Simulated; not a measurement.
# G0W0 on several functionals: Sr2TaGaO6 (I4/m), part 2 of 2

One-shot GW is not self-consistent; how far does the start matter for Sr2TaGaO6 (I4/m)?

G0W0 on several functionals, plane waves, PAW. Known limits of the many-body steps: not at the basis limit; no spin-orbit coupling.

So far. Step 2 (G0W0 on LDA): The gap on the mesh goes from 3.98 eV to 5.85 eV, a correction of +1.88 eV. Between the two edge states, bare exchange in place of the xc potential would open the gap by 10.86 eV, and correlation takes back 8.98 eV.

In doubt: masses and optical values from hybrid runs of this build are listed as unsure (steps 3, 4), which bears on the screening that GW takes from such a start.

**3. G0W0 on HSE06**

One-shot GW remembers its start. Another functional's orbitals and levels show by how much.

This step: G0W0 on HSE06, plane waves, PAW.

File input.yaml:

```yaml
crystal:
  lattice:
    - [-2.787695, 2.787695, 3.94745]
    - [2.787695, -2.787695, 3.94745]
    - [2.787695, 2.787695, -3.94745]
  atoms:
    - { symbol: Sr, position: [0.75, 0.25, 0.5] }
    - { symbol: Sr, position: [0.25, 0.75, 0.5] }
    - { symbol: Ta, position: [0.5, 0.5, 0.0] }
    - { symbol: Ga, position: [0.0, 0.0, 0.0] }
    - { symbol: O, position: [0.2499, 0.2499, 0.0] }
    - { symbol: O, position: [0.7501, 0.7501, 0.0] }
    - { symbol: O, position: [0.2327, 0.2671, 0.4998] }
    - { symbol: O, position: [0.2671, 0.7673, 0.0344] }
    - { symbol: O, position: [0.7673, 0.7329, 0.5002] }
    - { symbol: O, position: [0.7329, 0.2327, 0.9656] }
kpoints:
  mp_grid: { grid: [4, 4, 4] }
hamiltonian:
  xc: hse06
  pseudopotentials: { kind: paw, source: dft }
scf:
  occupations: { method: fixed }
gw:
  n_empty_bands: 729
  ecut_chi: 190.0
  qp_bands: [v3, c3]
  qp_kpoints: band_edges
  screening: { model: contour_deformation }
```

Command:

```sh
$ dft run input.yaml --threads 4 --pin off --max-ram 138240MiB --backend cuda --events-out ev --progress --plain --runs-dir out --devices 1 --max-vram 26GiB
```

Numbers of over 12 decimals in the logs are rounded to 6 here.

Output:

```text
GPUs: using 1 of 1 available (devices: 1).
[...]
davidson cushion auto → on  (no smearing: the cushion is to keep the highest requested band from converging to the state above it; pin scf.eigensolver.cushion to override)
[...]
GPU FFT provider: cuFFT
GPU libraries: cuBLAS 13.8.2, cuFFT 12.4.0, cuSOLVER 12.3.4
Crystal: 10 atoms, lattice volume = 122.706 Å³
Basis set: ecut = 1020 eV, 9185 PW (Γ)
Bands: 63, of which v1, the nominal top of the filled ones, is band 52 counted from 1 (51 counted from 0)
Symmetry: 8 space group operations
[...]
k-points: 14 of 64
[...]
GPU buffer pool allocated for 373248 grid points (all kernels)
[...]
SCF iter   1: F=—  HF=-35703.783666 eV  |F-HF|=—  |Δ(HF+E_count)|=         —  Δρ=7.92e-2  dr2=5.82e0  ethr=1.00e-1  ⟨swp⟩=6.4  Hψ=2647  notcnv=0
[...]
SCF iter   6: F=-35702.352300 eV  HF=-35702.352788 eV  |F-HF|=4.88e-4  |Δ(HF+E_count)|=   2.20e-3  Δρ=9.62e-4  dr2=6.87e-4  ethr=2.77e-6  ⟨swp⟩=4.0  Hψ=2777  notcnv=0
SCF 1 stopped early in 6 iterations: F = -35702.352300 eV  dr2 = 6.87e-4
[...]
GPU FFT provider: cuFFT
GPU libraries: cuBLAS 13.8.2, cuFFT 12.4.0, cuSOLVER 12.3.4
[...]
GPU buffer pool allocated for 373248 grid points (all kernels)
[...]
Frozen-core exchange: fock
[...]
Internal energy: -35707.472234 eV  (E = F + TS)
E sigma→0 (E₀):  -35707.472234 eV
Fermi energy:    9.812818 eV
[...]
--- Band table (eV; the first three rows and the last of 14) ---
  k-point 0: bands = [... 48 lower, 9.2385, 9.7322, 9.8128, 9.8128, 15.4621, 15.4621, 15.4936, 16.7824, ... 1 higher]
  k-point 1: bands = [... 48 lower, 8.9101, 9.2397, 9.2522, 9.7841, 15.5604, 16.0855, 16.1020, 17.6901, ... 1 higher]
  k-point 2: bands = [... 48 lower, 8.2772, 8.8332, 8.8383, 9.7504, 15.6773, 16.4097, 16.7467, 17.1938, ... 1 higher]
  k-point 13: bands = [... 48 lower, 8.1914, 8.8724, 8.8724, 9.7233, 15.6919, 16.7559, 16.7559, 16.8854, ... 1 higher]
  guard bands above this table: 6 of the run's 63 bands. The solve was not asked for them (output.publish_guard_bands: true or output.eigenvalues: true publishes all)
[...]
0    50      9.7322   -26.0485     3.9155   -21.9167  0.7890     9.5154     9.5158  root
     0    51      9.8128   -26.1909     3.9221   -22.0603  0.7889     9.6040     9.6043  root
     0    52      9.8128   -26.1909     3.9221   -22.0603  0.7889     9.6040     9.6043  root
     0    53     15.4621   -12.5788    -4.4179   -17.5462  0.8342    16.0136    16.0117  root
     0    54     15.4621   -12.5788    -4.4179   -17.5462  0.8342    16.0136    16.0117  root
     0    55     15.4936   -12.6204    -4.4301   -17.6007  0.8338    16.0457    16.0438  root
     1    50      9.2397   -25.8400     3.9232   -21.6705  0.7891     8.9928     8.9933  root
     1    51      9.2522   -25.8714     3.9249   -21.7010  0.7891     9.0062     9.0067  root
[...]
13    52      9.7233   -26.0660     3.9147   -21.9326  0.7890     9.5042     9.5046  root
    13    53     15.6919   -12.8552    -4.6660   -18.0508  0.8307    16.2235    16.2215  root
    13    54     16.7559   -14.9721    -4.6503   -20.2759  0.8119    17.4129    17.4094  root
    13    55     16.7559   -14.9721    -4.6503   -20.2759  0.8119    17.4129    17.4094  root
[key lines of the parts left out:]
Free energy (F): -35707.472234 eV
```

The job ended after 5.3 min (1 × NVIDIA H100 80GB HBM3 (shared by 3 runs) with 4 threads of AMD EPYC 7R13 (Zen 3), shared host; peak memory 5.3 GiB; 9.9 min of CPU time).

This step gave:

| Item | Value |
| --- | --- |
| bands summed | 781 |
| RPA ε∞ on this mesh (eigenvalues) | 3.506, 3.506, 3.516 |
| plane waves in the screening matrix | 725 |
| q-points in the mesh | 64 |
| G0W0 gap on the mesh | 6.407 eV |
| k of the valence top | 0, 0, 0 |
| k of the conduction bottom | 0, 0, 0 |
| starting gap on the mesh | 5.649 eV |
| Z at the valence top | 0.7889 |
| Z at the conduction bottom | 0.8342 |
| least direct G0W0 gap on the computed points | 6.407 eV |

Against the run with 4×4×4 mesh, 729 empty bands, screening to 190 eV, hard PAW files on LDA, the gap moves by +0.55 eV, while the start moved by +1.67 eV.

**4. G0W0 on PBE0**

This step: G0W0 on PBE0, plane waves, PAW.

Changes to input.yaml since step 3:

```diff
@@ -19,3 +19,3 @@
 hamiltonian:
-  xc: hse06
+  xc: pbe0
   pseudopotentials: { kind: paw, source: dft }
```

Output:

```text
GPUs: using 1 of 1 available (devices: 1).
[...]
GPU FFT provider: cuFFT
GPU libraries: cuBLAS 13.8.2, cuFFT 12.4.0, cuSOLVER 12.3.4
Crystal: 10 atoms, lattice volume = 122.706 Å³
Basis set: ecut = 1020 eV, 9185 PW (Γ)
Bands: 63, of which v1, the nominal top of the filled ones, is band 52 counted from 1 (51 counted from 0)
Symmetry: 8 space group operations
[...]
k-points: 14 of 64
[...]
1    50      8.8420   -25.8550     3.7871   -22.0892  0.7997     8.8633     8.8633  root
     1    51      8.8547   -25.8847     3.7889   -22.1177  0.7997     8.8767     8.8767  root
[...]
13    52      9.3242   -26.0712     3.7815   -22.3433  0.7994     9.3777     9.3777  root
    13    53     16.0669   -12.8276    -4.5531   -17.6284  0.8397    16.3150    16.3145  root
    13    54     17.1484   -14.9550    -4.5293   -19.8502  0.8222    17.5153    17.5143  root
    13    55     17.1484   -14.9550    -4.5293   -19.8502  0.8222    17.5153    17.5143  root
[key lines of the parts left out:]
Free energy (F): -35705.268733 eV
Fermi energy:    9.418476 eV
```

The job ended after 4.7 min (1 × NVIDIA H100 80GB HBM3 (shared by 3 runs) with 4 threads; peak memory 5.3 GiB).

This step gave:

| Property | Result |
| --- | --- |
| bands summed | 781 |
| RPA ε∞ on this mesh (eigenvalues) | 3.345, 3.345, 3.355 |
| plane waves in the screening matrix | 725 |
| G0W0 gap on the mesh | 6.622 eV |
| k of the valence top | 0, 0, 0 |
| k of the conduction bottom | 0, 0, 0 |
| starting gap on the mesh | 6.417 eV |
| least direct G0W0 gap on the computed points | 6.622 eV |

Against the run with 4×4×4 mesh, 729 empty bands, screening to 190 eV, hard PAW files on HSE06, the gap moves by +0.22 eV, while the start moved by +0.77 eV.

**5. Side by side**

All on the 4×4×4 mesh with 729 empty bands and screening to 190 eV. Times are wall times on 1 × NVIDIA H100 80GB HBM3 (shared by 3 runs) with 4 threads of AMD EPYC 7R13 (Zen 3), shared host, good to a factor of about two.

```
start  starting gap (eV)  shift (eV)  G0W0 gap (eV)  RPA ε∞ (harmonic mean)  Z (valence, conduction)     time
  LDA               3.98       +1.88           5.85                    4.44               0.75, 0.80     84 s
HSE06               5.65       +0.76           6.41                    3.51               0.79, 0.83  5.3 min
 PBE0               6.42       +0.21           6.62                    3.35               0.80, 0.84  4.7 min
```

How the two edges are built up, in eV (the quasiparticle level is the starting level plus Σx plus Σc less Vxc):

```
  run               edge  start      Σx     Σc     Vxc     Z     QP
  LDA        valence top  10.54  -26.08   4.30  -21.03  0.75   9.79
  LDA  conduction bottom  14.52  -13.09  -4.68  -18.91  0.80  15.65
HSE06        valence top   9.81  -26.19   3.92  -22.06  0.79   9.60
HSE06  conduction bottom  15.46  -12.58  -4.42  -17.55  0.83  16.01
 PBE0        valence top   9.42  -26.20   3.79  -22.47  0.80   9.48
 PBE0  conduction bottom  15.84  -12.55  -4.31  -17.13  0.84  16.10
```

For a hybrid start, Vxc holds its share of exact exchange.

**6. Outcome**

- G0W0@LDA: 5.85 eV (start 3.98 eV)
- G0W0@HSE06: 6.41 eV (start 5.65 eV)
- G0W0@PBE0: 6.62 eV (start 6.42 eV)
- known limits: not at the basis limit; no spin-orbit coupling

In words: The starting gaps span 2.44 eV and the G0W0 gaps 0.77 eV. Between LDA and PBE0, 0.77 eV of the 2.44 eV survives, 31 %. PBE0 screens less than LDA (ε∞ 3.35 against 4.44). Of the 0.77 eV by which its G0W0 gap is higher, the correlation part gives +0.88 eV, and exchange with the one-particle terms, which follow the orbitals, −0.11 eV. The smallest correction, +0.21 eV, is on PBE0, the start nearest to reproducing itself. Bands and cutoff are finite, so the gap is not at the basis limit. The miss can reach some tenths of an eV and take either sign; the mesh is an error of its own. The many-body steps are scalar-relativistic: spin-orbit coupling is not in them.

[Paths, hosts, dates, memory and timing lines, banners, echoed tables and standing remarks are left out of the program output.]

[Logs are printed without paths, hosts, clocks, repeated set-up lines and the standing remarks that a program may print on its own settings, such as how far it seeks lower states.]

[Runs of the session that timed out or met a known fault of the program may be left out.]

[Cells called generated may have been cut or substituted from an entry of the Crystallography Open Database or the Materials Project.]

[Hosts, paths, dates, database ids (printed as entryN), source tags and the programs' standing remarks are cut or masked in the printed files.]
